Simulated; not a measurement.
# Polarisability and absorbance of two-dimensional Si (model structure)

A sheet has no bulk dielectric constant, so the results for Si (model structure) are given per area. The structure is a model built here, which may or may not match a known phase.

Main program and level: unnamed code; DFT, PBE, plane-wave PAW, default files, scalar-relativistic, independent-particle optical response without local fields.

### Step 1. Set-up

The cell holds 2 atoms: 2 Si. Cell: a = 3.474 Å, b = 3.474 Å, c = 23.951 Å, α = 90.0°, β = 90.0°, γ = 60.0°. All C replaced by Si in a single layer of C. Vacuum lies along c. The height across the vacuum is the one that the program set for its solve, not the one typed.

### Step 2. Relaxation

Spectra hang on bond lengths, so the cell is first brought to its minimum.

This step: DFT, PBE, plane-wave PAW, default files, scalar-relativistic, relaxation.

input.yaml reads:

```yaml
crystal:
  lattice:
    - [3.47402859, 0.0, 0.0]
    - [1.73701429, 3.00859701, 0.0]
    - [0.0, 0.0, 16.05355218]
  atoms:
    - { symbol: Si, position: [0.0, 0.0, 0.49764077] }
    - { symbol: Si, position: [0.33333333, 0.33333333, 0.50235923] }
  periodic: [true, true, false]
kpoints:
  mp_grid: { grid: [9, 9, 1] }
scf:
  occupations: { method: fermi_dirac, width: 0.05 }
hamiltonian:
  xc: pbe
  pseudopotentials: { kind: paw }
output:
  forces: true
  stress: true
relax:
  f_tol: 0.02
  max_steps: 50
  cell: {}
```

Started as:

```console
$ dft run input.yaml --threads 4 --pin off --max-ram 8192MiB --backend cpu --events-out ev --progress --plain --runs-dir out
```

Numbers of over 12 decimals in the logs are rounded to 6 here.

Log:

```text
Warning: crystal.periodic: the lattice vector that does not repeat stood 0.000° off the slab's normal, 16.054 Å along it as the deck builds it. The run solves the slab on a vector along the normal, 23.951 Å long, with every atom where it was (on the deck's vector they left 15.98 Å outside them, and the widest stretch free of ions among them is 0.08 Å). A fractional position that the run reports is one of the run's ce [...]
crystal.periodic: the lattice vector that does not repeat stood 0.000° off the slab's normal, 16.054 Å along it as the deck builds it. The run solves the slab on a vector along the normal, 23.951 Å long, with every atom where it was (on the deck's vector they left 15.98 Å outside them, and the widest stretch free of ions among them is 0.08 Å). A fractional position that the run reports is one of the run's cell, which [...]
Engine: dft, x86_64-unknown-linux-gnu
Pseudopotentials: kind: paw
Pseudopotential: Si, paw, valence charge 4, recommended cutoff 420 eV (normal), Si.paw
Functional definition: PBE
  parameter kappa = 0.804
  parameter beta = 0.066725
  exchange = pbe_x(kappa = kappa, mu = beta*pi^2/3)
  correlation = pbe_c(beta = beta)
Crystal: 2 atoms, lattice volume = 250.340 Å³
Basis set: ecut = 420 eV, 4887 PW (Γ), exchange–correlation on 48×48×324 points (8 copies of the dense FFT grid, shifted against one another)
Bands: 8, of which v1, the nominal top of the filled ones, is band 4 counted from 1 (3 counted from 0)
Symmetry: 12 space group operations
Space group: P-3m1 (ITA 164), of the structure as read, at distance tolerance 6.3e-5 Å
k-points: 12 of 81
Non-local potential: Si, projectors of the file, l = 0: 2, l = 1: 2, l = 2: 2
PAW form: soft (Blöchl's): semilocal exchange-correlation on the pseudo side does not see the compensation charge
PAW one-centre angular grid: Si, 110 points (default); XC on 64 Gauss nodes
Initial density: superposition of atomic densities (neutral atoms: chi_scale 0, normalization atom), corrected by the library's trained network
Initial wavefunctions: pseudopotential atomic-orbital guess
Functional: x = pbe(κ = 0.804, μ = 0.219515), c = pbe(β = 0.066725)
SCF iter   1: F=—  HF=-1268.617339 eV  |F-HF|=—  |Δ(HF+E_count)|=         —  Δρ=9.29e-4  dr2=2.80e-3  ethr=1.77e-3  ⟨swp⟩=11.9  Hψ=1320  notcnv=0
preconditioner: auto → LDOS  [metal: Δε(μ)=0.000 eV  Ē_g=9.520 eV  σ=0.050 eV  W_gap=0.00  n_scr=10 (ndim 8)  ℏωp=6.6 eV  f_vac=0.786  D(μ)=0.49/eV (n_scr^D=4)  β→1.0]
SCF iter   2: F=—  HF=-1268.622062 eV  |F-HF|=—  |Δ(HF+E_count)|=   4.72e-3  Δρ=1.75e-4  dr2=5.68e-5  ethr=3.50e-5  ⟨swp⟩=4.5  Hψ=379  notcnv=0
SCF iter   3: F=—  HF=-1268.622128 eV  |F-HF|=—  |Δ(HF+E_count)|=   6.58e-5  Δρ=2.99e-5  dr2=3.46e-6  ethr=7.09e-7  ⟨swp⟩=3.2  Hψ=208  notcnv=0
SCF iter   4: F=—  HF=-1268.622130 eV  |F-HF|=—  |Δ(HF+E_count)|=   1.70e-6  Δρ=7.92e-6  dr2=1.58e-7  ethr=4.32e-8  ⟨swp⟩=3.0  Hψ=177  notcnv=0
iter 5 did not close the SCF: its close was put off for the readings that it lacked (scf_convergence_deferred on its scf_iter line)
SCF iter   5: F=-1268.622131 eV  HF=-1268.622131 eV  |F-HF|=3.78e-8  |Δ(HF+E_count)|=   6.63e-7  Δρ=1.19e-6  dr2=6.03e-9  ethr=1.97e-9  ⟨swp⟩=3.1  Hψ=171  notcnv=0
SCF iter   6: F=-1268.622131 eV  HF=-1268.622131 eV  |F-HF|=1.80e-9  |Δ(HF+E_count)|=   3.70e-8  Δρ=1.95e-7  dr2=1.24e-10  ethr=7.53e-11  ⟨swp⟩=3.5  Hψ=432  notcnv=0
SCF 1 converged in 6 iterations: F = -1268.622131 eV  dr2 = 1.24e-10
  greatest PAW one-centre occupation: 0.692 electrons in one spin orbital (limit 2), on the Si atom at site 1 (counted from 0), in its partial waves of l = 0
relax step   1: F+E_penalty+E_count = -1268.62213060 eV  Δ(F+E_penalty+E_count) = +0.000e0 eV  max|allowed force component| = 4.622e-1 eV/Å  Δτ_max = 0.0000 Å  P = +24.671 N/m  Ω = 250.340 Å³  fix = [c, alpha, beta]  reactions: c +0.000 N/m  (6 SCF iters, dr2 threshold 1.00e-7 eV, accepted)
Crystal: 2 atoms, lattice volume = 275.342 Å³
Basis set: ecut = 420 eV, 5301 PW (Γ), exchange–correlation on 48×48×324 points (8 copies of the dense FFT grid, shifted against one another)
Initial density: handed on by an earlier stage of this run
Initial wavefunctions: those handed on with the density
iter 1 solved again at ethr=1.22e-3 eV; its pass at ethr=3.10e-3 eV (dr2=9.78e-2 eV) is discarded
SCF iter   1: F=—  HF=-1269.826513 eV  |F-HF|=—  |Δ(HF+E_count)|=         —  Δρ=4.23e-3  dr2=9.65e-2  ethr=1.22e-3  ⟨swp⟩=1.7  Hψ=1181  notcnv=0
preconditioner: auto → LDOS  [metal: Δε(μ)=0.000 eV  Ē_g=8.947 eV  σ=0.050 eV  W_gap=0.00  n_scr=10 (ndim 8)  ℏωp=6.3 eV  f_vac=0.775  D(μ)=0.49/eV (n_scr^D=4)  β→1.0]
SCF iter   2: F=—  HF=-1269.781694 eV  |F-HF|=—  |Δ(HF+E_count)|=   4.48e-2  Δρ=1.64e-3  dr2=8.09e-3  ethr=1.21e-3  ⟨swp⟩=3.5  Hψ=284  notcnv=0
SCF iter   3: F=—  HF=-1269.780531 eV  |F-HF|=—  |Δ(HF+E_count)|=   1.16e-3  Δρ=1.80e-4  dr2=1.08e-4  ethr=1.01e-4  ⟨swp⟩=3.6  Hψ=308  notcnv=0
SCF iter   4: F=—  HF=-1269.780551 eV  |F-HF|=—  |Δ(HF+E_count)|=   2.01e-5  Δρ=2.82e-5  dr2=3.01e-6  ethr=1.35e-6  ⟨swp⟩=2.9  Hψ=190  notcnv=0
SCF iter   5: F=-1269.780554 eV  HF=-1269.780554 eV  |F-HF|=1.07e-7  |Δ(HF+E_count)|=   2.78e-6  Δρ=4.16e-6  dr2=6.43e-8  ethr=2.50e-9  ⟨swp⟩=7.8  Hψ=456  notcnv=0
SCF 2 converged in 5 iterations: F = -1269.780554 eV  dr2 = 6.43e-8
  greatest PAW one-centre occupation: 0.664 electrons in one spin orbital (limit 2), on the Si atom at site 1 (counted from 0), in its partial waves of l = 0
relax step   2: F+E_penalty+E_count = -1269.78055372 eV  Δ(F+E_penalty+E_count) = -1.158e0 eV  max|allowed force component| = 3.491e-1 eV/Å  Δτ_max = 0.0223 Å  P = +11.384 N/m  Ω = 275.342 Å³  energy of the carried Pulay correction = -5.410e-4 eV  fix = [c, alpha, beta]  reactions: c +0.000 N/m  (5 SCF iters, dr2 threshold 2.00e-7 eV, accepted)
Crystal: 2 atoms, lattice volume = 299.917 Å³
Basis set: ecut = 420 eV, 5889 PW (Γ), exchange–correlation on 48×48×324 points (8 copies of the dense FFT grid, shifted against one another)
iter 1 solved again at ethr=8.58e-4 eV; its pass at ethr=3.10e-3 eV (dr2=6.86e-2 eV) is discarded
SCF iter   1: F=—  HF=-1270.289329 eV  |F-HF|=—  |Δ(HF+E_count)|=         —  Δρ=3.57e-3  dr2=6.72e-2  ethr=8.58e-4  ⟨swp⟩=2.0  Hψ=1221  notcnv=0
preconditioner: auto → LDOS  [metal: Δε(μ)=0.000 eV  Ē_g=8.582 eV  σ=0.050 eV  W_gap=0.00  n_scr=10 (ndim 8)  ℏωp=6.1 eV  f_vac=0.770  D(μ)=0.49/eV (n_scr^D=4)  β→1.0]
SCF iter   2: F=—  HF=-1270.260234 eV  |F-HF|=—  |Δ(HF+E_count)|=   2.91e-2  Δρ=1.34e-3  dr2=6.87e-3  ethr=8.40e-4  ⟨swp⟩=4.1  Hψ=271  notcnv=0
SCF iter   3: F=—  HF=-1270.258834 eV  |F-HF|=—  |Δ(HF+E_count)|=   1.40e-3  Δρ=1.41e-4  dr2=7.33e-5  ethr=8.59e-5  ⟨swp⟩=2.8  Hψ=294  notcnv=0
SCF iter   4: F=—  HF=-1270.258823 eV  |F-HF|=—  |Δ(HF+E_count)|=   1.13e-5  Δρ=2.80e-5  dr2=3.27e-6  ethr=9.16e-7  ⟨swp⟩=3.3  Hψ=205  notcnv=0
SCF iter   5: F=-1270.258826 eV  HF=-1270.258826 eV  |F-HF|=9.06e-8  |Δ(HF+E_count)|=   3.72e-6  Δρ=3.13e-6  dr2=3.64e-8  ethr=2.50e-9  ⟨swp⟩=7.2  Hψ=436  notcnv=0
SCF 3 converged in 5 iterations: F = -1270.258826 eV  dr2 = 3.64e-8
  greatest PAW one-centre occupation: 0.647 electrons in one spin orbital (limit 2), on the Si atom at site 1 (counted from 0), in its partial waves of l = 0
relax step   3: F+E_penalty+E_count = -1270.25882634 eV  Δ(F+E_penalty+E_count) = -4.783e-1 eV  max|allowed force component| = 2.543e-1 eV/Å  Δτ_max = 0.0623 Å  P = +2.984 N/m  Ω = 299.917 Å³  energy of the carried Pulay correction = -1.025e-3 eV  fix = [c, alpha, beta]  reactions: c +0.000 N/m  (5 SCF iters, dr2 threshold 2.00e-7 eV, accepted)
[...]
relax step   4: F+E_penalty+E_count = -1270.32577148 eV  Δ(F+E_penalty+E_count) = -6.695e-2 eV  max|allowed force component| = 1.592e-1 eV/Å  Δτ_max = 0.1424 Å  P = -0.285 N/m  Ω = 309.672 Å³  energy of the carried Pulay correction = -1.206e-3 eV  fix = [c, alpha, beta]  reactions: c -0.000 N/m  (5 SCF iters, dr2 threshold 2.00e-7 eV, accepted)
[...]
relax step   5: F+E_penalty+E_count = -1270.32948515 eV  Δ(F+E_penalty+E_count) = -3.714e-3 eV  max|allowed force component| = 6.794e-2 eV/Å  Δτ_max = 0.0538 Å  P = +0.359 N/m  Ω = 308.696 Å³  energy of the carried Pulay correction = -1.188e-3 eV  fix = [c, alpha, beta]  reactions: c +0.000 N/m  (4 SCF iters, dr2 threshold 2.00e-7 eV, accepted)
[...]
relax step   6: F+E_penalty+E_count = -1270.33119813 eV  Δ(F+E_penalty+E_count) = -1.713e-3 eV  max|allowed force component| = 1.830e-3 eV/Å  Δτ_max = 0.0159 Å  P = -0.013 N/m  Ω = 310.035 Å³  energy of the carried Pulay correction = -1.212e-3 eV  fix = [c, alpha, beta]  reactions: c -0.000 N/m  (4 SCF iters, dr2 threshold 2.00e-7 eV, accepted)
[...]
relax step   7: F+E_penalty+E_count = -1270.33719739 eV  Δ(F+E_penalty+E_count) = -5.999e-3 eV  max|allowed force component| = 1.852e-3 eV/Å  Δτ_max = 0.0000 Å  P = +0.057 N/m  Ω = 310.035 Å³  fix = [c, alpha, beta]  reactions: c +0.000 N/m  stress off target by 5.74e-2 N/m on what of the cell is left free  SCF on the basis re-selected at this cell (its energy is not comparable with the rows above)  (5 SCF iters)
[...]
relax step   8: F+E_penalty+E_count = -1270.33721682 eV  Δ(F+E_penalty+E_count) = -1.943e-5 eV  max|allowed force component| = 3.610e-7 eV/Å  Δτ_max = 0.0006 Å  P = +0.002 N/m  Ω = 310.389 Å³  energy of the carried Pulay correction = -6.899e-6 eV  fix = [c, alpha, beta]  reactions: c +0.000 N/m  (4 SCF iters, dr2 threshold 8.11e-9 eV, accepted)
iter 1 solved again at ethr=6.48e-7 eV; its pass at ethr=3.10e-3 eV (dr2=5.18e-5 eV) is discarded
SCF iter   1: F=—  HF=-1270.337180 eV  |F-HF|=—  |Δ(HF+E_count)|=         —  Δρ=9.16e-7  dr2=1.12e-9  ethr=6.48e-7  ⟨swp⟩=4.7  Hψ=1696  notcnv=0
eigensolver tolerance schedule: the retry pair's looser diagonalisation over-reported the residual by 46424.78 of it (diagonalisation noise at an unbounded share of the residual, at the tolerance the schedule requests for it); recorded, not acted on — ethr = c·dr2/N_el stays at c = 1.0e-1
preconditioner: auto → LDOS  [insulator: Δε(μ)=0.739 eV  Ē_g=8.415 eV  σ=0.050 eV  W_gap=0.50  n_scr=10 (ndim 8)  ℏωp=6.0 eV  f_vac=0.761  D(μ)=0.49/eV (n_scr^D=4)  ε∞_Penn≈1.5  β→1.0]
SCF iter   2: F=—  HF=-1270.337223 eV  |F-HF|=—  |Δ(HF+E_count)|=   4.34e-5  Δρ=6.14e-7  dr2=9.13e-10  ethr=1.40e-11  ⟨swp⟩=6.0  Hψ=304  notcnv=0
SCF iter   3: F=—  HF=-1270.337223 eV  |F-HF|=—  |Δ(HF+E_count)|=   8.46e-8  Δρ=2.71e-7  dr2=1.55e-10  ethr=1.14e-11  ⟨swp⟩=1.7  Hψ=106  notcnv=0
SCF iter   4: F=—  HF=-1270.337223 eV  |F-HF|=—  |Δ(HF+E_count)|=   8.40e-8  Δρ=1.16e-7  dr2=3.67e-11  ethr=1.93e-12  ⟨swp⟩=2.2  Hψ=150  notcnv=0
SCF iter   5: F=-1270.337223 eV  HF=-1270.337223 eV  |F-HF|=9.10e-10  |Δ(HF+E_count)|=  6.12e-10  Δρ=4.24e-8  dr2=4.25e-12  ethr=1.00e-12  ⟨swp⟩=8.2  Hψ=476  notcnv=0
SCF 9 converged in 5 iterations: F = -1270.337223 eV  dr2 = 4.25e-12
relax step   9: F+E_penalty+E_count = -1270.33722337 eV  Δ(F+E_penalty+E_count) = -6.542e-6 eV  max|allowed force component| = 3.163e-6 eV/Å  Δτ_max = 0.0000 Å  P = +0.002 N/m  Ω = 310.389 Å³  fix = [c, alpha, beta]  reactions: c +0.000 N/m  stress off target by 2.04e-3 N/m on what of the cell is left free  SCF on the basis re-selected at this cell (its energy is not comparable with the rows above)  (5 SCF iters)
basis re-selected at this cell: Δ(F+E_penalty+E_count) = -6.542e-6 eV, ΔP = +0.000 N/m vs the last step (what re-selecting the basis moved, of the pressure what is left beyond the Pulay correction that the steps carried, after the strain that the cell walked since its last selection, with what the two solves' SCF thresholds leave and, on support functions, any second-order correction that the steps lacked; it is no m [...]
SCF converged after 5 iterations
Free energy (F): -1270.337223 eV
Harris-Foulkes:  -1270.337223 eV  (|F-HF|=9.10e-10)
Internal energy: -1270.333800 eV  (E = F + TS)
E sigma→0 (E₀):  -1270.335511 eV
Entropy (-TS):   -0.003424 eV (-1.712 meV/atom)
Fermi energy:    -4.597742 eV
--- Per-component energies (eV) ---
  E_band       = -76.303520
  E_kinetic    = 77.656746
  E_local      = -2393.659413  (includes V_loc(G=0)·N_el)
  E_nonlocal   = 52.291082
  E_hartree    = 1141.463198
  E_xc         = -108.473571
  E_vxc        = -90.803514  (∫ρ·V_xc dr)
  E_paw        = -1025.329739  (= ΣΔE_a)
  E_vpaw       = -4.714830  (= ΣTr[D̂ρ^β])
  E_aug_tail   = 0.000013  (compensation charges beyond the density's cutoff)
  E_ewald      = 985.717885
  E_smearing   = -0.003424  (= −TS)
  E_closure    = -0.000000  (closes the sum)
  Σ components = -1270.337223   (vs F -1270.337223, Δ=0.00e0)
--- Forces (eV/Å), atoms counted from 1 ---
  atom   1  Si     0.00000000    -0.00000000     0.00000316
  atom   2  Si    -0.00000000     0.00000000    -0.00000316
  max |Σ_I F_I| component: 1.85e-17 eV/Å
--- 2D stress c σ (N/m, compression-positive) ---
        0.002042      -0.000000       0.000000
       -0.000000       0.002042       0.000000
        0.000000       0.000000       0.000000
  P = ½ c Tr σ = 0.0020 N/m
--- Relaxed structure (7 steps of the walk, 7 accepted, 2 SCFs on fresh bases) ---
  F+E_penalty+E_count = -1270.33722337 eV   max|allowed force component| = 3.163e-6 eV/Å   (the final SCF, on the basis selected at the relaxed cell)
  cell:  # Å, volume = 310.3894 Å³
    - [3.868315, 3.214384333510676e-9, 0]
    - [1.934157, 3.350059, 0]
    - [0, 0, 23.951496]
  atoms:
    - { symbol: Si, position: [5.898059818321144e-17, 3.9625125336463023e-17, 0.325674] }
    - { symbol: Si, position: [0.333333, 0.333333, 0.344579] }
```

Wall time 4.1 s (4 threads of Intel Xeon Platinum 8488C (Sapphire Rapids), shared host); peak memory 0.55 GiB.

With the open boundary the program solves in a cell lengthened to 24.0 Å along the normal; volumes below are of that cell.

The steps of the relaxation:

```csv
step,energy less that of the first step (eV),largest force component (eV/Å),volume (Å³)
1,0.0000,0.4622,250.34
2,-1.1584,0.3491,275.34
3,-1.6367,0.2543,299.92
4,-1.7036,0.1592,309.67
5,-1.7074,0.0679,308.70
6,-1.7091,0.0018,310.04
7*,-1.7151,0.0019,310.04
8,-1.7151,0.0000,310.39
9*,-1.7151,0.0000,310.39
```

Relaxation steps marked * repeat the geometry before them on a plane-wave basis chosen anew for their cell, so energy and pressure can jump there.

Forces are held to the 12 operations that the run works with; a distortion that breaks them can't arise in this run.

```
cell as run  before  after   change
      a (Å)   3.474  3.868  +11.3 %
      b (Å)   3.474  3.868  +11.3 %
```

The atoms that moved most (Å, along periodic axes as changes of fractional coordinates times the final cell, across vacuum about the mean position):

```csv
atom,dx,dy,dz,length
Si1,0.000,0.000,-0.189,0.189
Si2,0.000,0.000,0.189,0.189
```

Final coordinates:

```
Si
1.0
     3.86831    0.00000    0.00000
     1.93416    3.35006    0.00000
     0.00000    0.00000   23.95150
Si
2
Cartesian
  0.0000 0.0000 7.8004
  1.9342 1.1167 8.2532
```

### Step 3. Ground state and bands

First the ground state: is it a metal or has it a gap?

This step: DFT, PBE, plane-wave PAW, default files, scalar-relativistic, ground state.

The cell differs from the one that the last finished run ended in (c 23.951 → 15.450 Å).

input.yaml reads:

```yaml
crystal:
  lattice:
    - [3.8683149093, 3.2e-09, 0.0]
    - [1.9341574519, 3.3500589829, 0.0]
    - [0.0, 0.0, 15.45]
  atoms:
    - { symbol: Si, position: [0.0, 0.0, 0.4853466039] }
    - { symbol: Si, position: [0.3333333333, 0.3333333333, 0.5146533961] }
kpoints:
  mp_grid: { grid: [8, 8, 1] }
  band_path:
    path:
      - [0.0, 0.0, 0.0]
      - [0.0, -0.5, 0.0]
      - [0.33333333, -0.33333333, 0.0]
      - [0.0, 0.0, 0.0]
    npoints: 20
scf:
  occupations: { method: fermi_dirac, width: 0.05 }
  n_extra_bands: 6
hamiltonian:
  xc: pbe
  pseudopotentials: { kind: paw }
output:
  forces: true
  stress: true
  populations: true
  write_bands: true
```

Log:

```text
[...]
Crystal: 2 atoms, lattice volume = 200.218 Å³
Basis set: ecut = 420 eV, 3939 PW (Γ), exchange–correlation on 54×54×216 points (8 copies of the dense FFT grid, shifted against one another)
Bands: 10, of which v1, the nominal top of the filled ones, is band 4 counted from 1 (3 counted from 0)
Symmetry: 12 space group operations
[...]
k-points: 10 of 64
[...]
SCF iter   1: F=—  HF=-1270.334333 eV  |F-HF|=—  |Δ(HF+E_count)|=         —  Δρ=7.65e-4  dr2=1.63e-3  ethr=1.77e-3  ⟨swp⟩=8.3  Hψ=993  notcnv=0
[...]
SCF iter   6: F=-1270.339627 eV  HF=-1270.339627 eV  |F-HF|=1.35e-8  |Δ(HF+E_count)|=   7.04e-8  Δρ=3.56e-6  dr2=3.08e-8  ethr=1.25e-9  ⟨swp⟩=11.4  Hψ=649  notcnv=0
SCF 1 converged in 6 iterations: F = -1270.339627 eV  dr2 = 3.08e-8
[...]
NSCF: frozen V_eff on 61 k-points
SCF converged after 6 iterations
Free energy (F): -1270.339627 eV
[...]
Internal energy: -1270.339570 eV  (E = F + TS)
E sigma→0 (E₀):  -1270.339598 eV
Entropy (-TS):   -0.000057 eV (-0.029 meV/atom)
Fermi energy:    -2.394456 eV
[...]
--- Forces (eV/Å), atoms counted from 1 ---
  atom   1  Si     0.00000000    -0.00000000     0.00183567
  atom   2  Si    -0.00000000     0.00000000    -0.00183567
  max |Σ_I F_I| component: 1.85e-17 eV/Å
--- Stress (GPa, compression-positive) ---
       -0.001180       0.000000      -0.000000
        0.000000      -0.001180       0.000000
       -0.000000       0.000000      -0.000717
  P = ⅓ Tr σ = -0.0010 GPa (-0.010 kbar)
--- Band table (eV; the first three rows and the last of 10) ---
[...]
--- Löwdin populations: 2 sites ---
  site symbol       q [e]
     0     Si      3.9473
     1     Si      3.9473
  spilling = 0.013181 (of n_electrons = 8.000000)
```

The job ended after 0.87 s (4 threads; peak memory 0.47 GiB).

Numbers from this step:

```
free energy         : -1270.3396 eV
Fermi energy        : -2.394 eV
electrons           : 8
symmetry operations : 12
gap on the path     : 0 eV
```

There are states at the Fermi level within the smearing, so the occupations stay smeared and the carriers get a Drude term.

The electronic bands at the labelled points (eV, zero at the Fermi level; # counts the bands kept):

| point | #1 | #2 | #3 | #4 | #5 | #6 | #7 | #8 |
| --- | --- | --- | --- | --- | --- | --- | --- | --- |
| Γ | -11.06 | -3.14 | -1.24 | -1.24 | 1.88 | 2.59 | 2.99 | 2.99 |
| halfway | -10.35 | -4.46 | -2.37 | -2.07 | 1.69 | 2.68 | 4.36 | 5.18 |
| M | -8.84 | -7.18 | -2.62 | -1.00 | 0.65 | 1.12 | 5.58 | 6.44 |
| halfway | -8.59 | -7.23 | -3.70 | -0.71 | 0.58 | 2.86 | 4.78 | 6.15 |
| K | -7.82 | -7.82 | -4.45 | 0.02 | 0.02 | 4.03 | 5.67 | 6.11 |
| halfway | -10.11 | -4.84 | -2.78 | -2.14 | 2.41 | 3.36 | 3.52 | 4.49 |
| Γ | -11.06 | -3.14 | -1.24 | -1.24 | 1.88 | 2.59 | 2.99 | 2.99 |

The electronic bands as a text plot (rows in eV, shown from -8.0 to 4.7 only):

```
    4.5 |****** ********            ***     *****  ****** *******
    3.9 |      **                    * *****    *****       *
    3.4 |   ***                     *              *****     **
    2.9 |***********               *                   **********
    2.3 |* ******   ***          **                ****     *** *
    1.8 |**      ****  **       *                **            **
    1.3 |            ***********               **
    0.7 |                 ***********       ***
    0.2 |                            *******
   -0.3 |                            **** **
   -0.8 |                   *********       ****
   -1.4 |*******        ****                    **          *****
   -1.9 |   **  ********                          ****  **** *
   -2.4 |     *****************                       *******
   -3.0 |*******               **                  ***    *******
   -3.5 |       **               ***            ***     **
   -4.0 |         *                 ***     ****       *
   -4.6 |          *                   *****          *
   -5.1 |           **                             ***
   -5.6 |             **                          *
   -6.1 |               *                       **
   -6.7 |                **                  ***
   -7.2 |                  ************    **
   -7.7 |                              ****
         Γ                   M           K                      Γ
```

[end of part 1 of 2]

[Logs are printed without paths, hosts, clocks, repeated set-up lines and the standing remarks that a program may print on its own settings, such as how far it seeks lower states.]

[Hosts, paths, dates, database ids (printed as entryN), source tags and the programs' standing remarks are cut or masked in the printed files.]
